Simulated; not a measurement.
# Calculated records

## A ladder of settings on liquid (Cs,Li)F at 900 K (112 atoms)

The cell holds 112 atoms: 22 Cs, 34 Li and 56 F. Its edges and angles: a = 13.151 Å, b = 13.151 Å, c = 13.151 Å, α = 90.0°, β = 90.0°, γ = 90.0°. 112 atoms (22 Cs, 34 Li, 56 F) placed at random at 2.94 g/cm^3, melted at 1600 K for 10 ps at fixed volume with the Lennard-Jones and Coulomb ion parameters for SPC/E (Joung and Cheatham, J. Phys. Chem. B 112, 9020 (2008)), full charges. Snapshot at the end of a hold of 15 ps at 900 K and zero pressure.

- method: Kohn-Sham DFT, PBE, PAW (set soft_2), plane waves (and 4 further levels or steps)
- program: unnamed code
- settings of one run: cutoff 420 eV, 1×1×1 k-mesh, fixed occupations, threads 8, repeats 1×1×1
- cost: 7 runs, 3.9 min in all on 8 threads of Intel Xeon Platinum 8488C (Sapphire Rapids), shared host (the runs of this entry)
- notes: One k-point samples the zone, so gaps and level spacings can miss the band edges. At 112 atoms the run with support functions low takes roughly 9.8 times the time of plane waves (whose run also made extra analyses, so the like-for-like ratio is larger), in 16 SCF cycles against 9. Between filled and empty levels lie 4.69 eV (at Γ alone); a semilocal functional tends to put such gaps too low. In a disordered cell it changes from sample to sample and from frame to frame. The pressure of -2.0 GPa is that of one thermal frame, in which the classical model’s bond lengths enter as well as the volume, without the kinetic term. Only the Γ point is sampled, in a cell whose shortest periodic width is 13 Å. No spin–orbit coupling is included, so levels derived from the heavy atoms are approximate.
- free energy per atom: -1581.4564 eV/atom
- pressure: -1.974 GPa
- r.m.s. force component: 0.3988 eV/Å
- spacing of highest filled and lowest empty level: 4.692 eV
- wall time of the 7 DFT runs: 3.9 min

No finished run tests a higher cutoff or a denser k-mesh on its own, so convergence there is open. Of the numerical variants, support functions low (0.15 %) stays within 1 % of the reference; cutoff 300 eV (3.4 %) lies over 1 %. Among the changes of functional, dispersion, potentials or spin set against this reference, functional BLYP moves the forces most, by 36 meV/Å r.m.s. (9.0 %).

[Hosts, paths, dates, database ids (printed as entryN), source tags and the programs' standing remarks are cut or masked in the printed files.]
